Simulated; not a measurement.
Records of electronic-structure calculations.

### Phonon-limited resistivity of Ac (Fm-3m)

Symmetry: Fm-3m, No. 225, cubic system. Conventional cell: a = 5.311 Å, b = 5.311 Å, c = 5.311 Å, α = 90.00°, β = 90.00°, γ = 90.00°. Nearest to Ac lie 12 Ac at 3.76 Å.

```yaml
method: DFT PBEsol, scalar-relativistic, plane waves, PAW
program: unnamed code
settings_of_one_run: cutoff 590 eV, 12×12×12 k-mesh, Methfessel-Paxton occupations, smearing width 0.2 eV, 16×16×16 scattering mesh, masses initial Ac: 227.028 amu, 4×4×4 q-mesh
cost: 9 runs, 6.2 min in all on 4 threads of Arm Neoverse V2, shared host (the runs of this entry)
notes: No spin–orbit coupling, which matters for Ac. The cell is held at the measured volume. In the run quoted no mode is imaginary at the wavevectors of the 4×4×4 mesh; another run of the session found or stopped at an imaginary mode. A coarser run stopped at an imaginary mode, so the soft modes hang on the meshes. Only scattering by harmonic phonons counts; impurities, grain boundaries and thermal expansion are left out. The volume is held at the measured value, where the last the program ground state gives a pressure of 4.0 GPa.
run: PBEsol, q 4×4×4, k 12×12×12, scattering 16×16×16
coupling_constant_lambda: 1.70
log_mean_phonon_energy_omega_log: 6.21 meV
states_at_the_fermi_level: 0.922 states/eV/spin/cell
resistivity_at_300_k: 42.4 μΩ cm
drude_plasma_energy: 6.60 eV
resistivity_times_mean_free_path: 6.98 × 10⁻¹⁶ Ω m²
hall_coefficient_at_300_k: -10 × 10⁻¹¹ m³/C
change_between_its_two_finest_scattering_meshes: λ 10 %, resistivity at 300 K 5 %
time_of_that_run: 5.4 min
```

On the last rung that gave a resistivity at the base settings (q 4×4×4, k 12×12×12, scattering 16×16×16), Ac (Fm-3m) has λ = 1.7 and a phonon-limited resistivity of 42.4 μΩ cm at 300 K. Twice the integral of α²F/ω over this curve gives λ = 1.7, half of it from below 6.67 meV.

[Logs are printed without paths, hosts, clocks, repeated set-up lines and the standing remarks that a program may print on its own settings, such as how far it seeks lower states.]

[Hosts, paths, dates, database ids (printed as entryN), source tags and the programs' standing remarks are cut or masked in the printed files.]
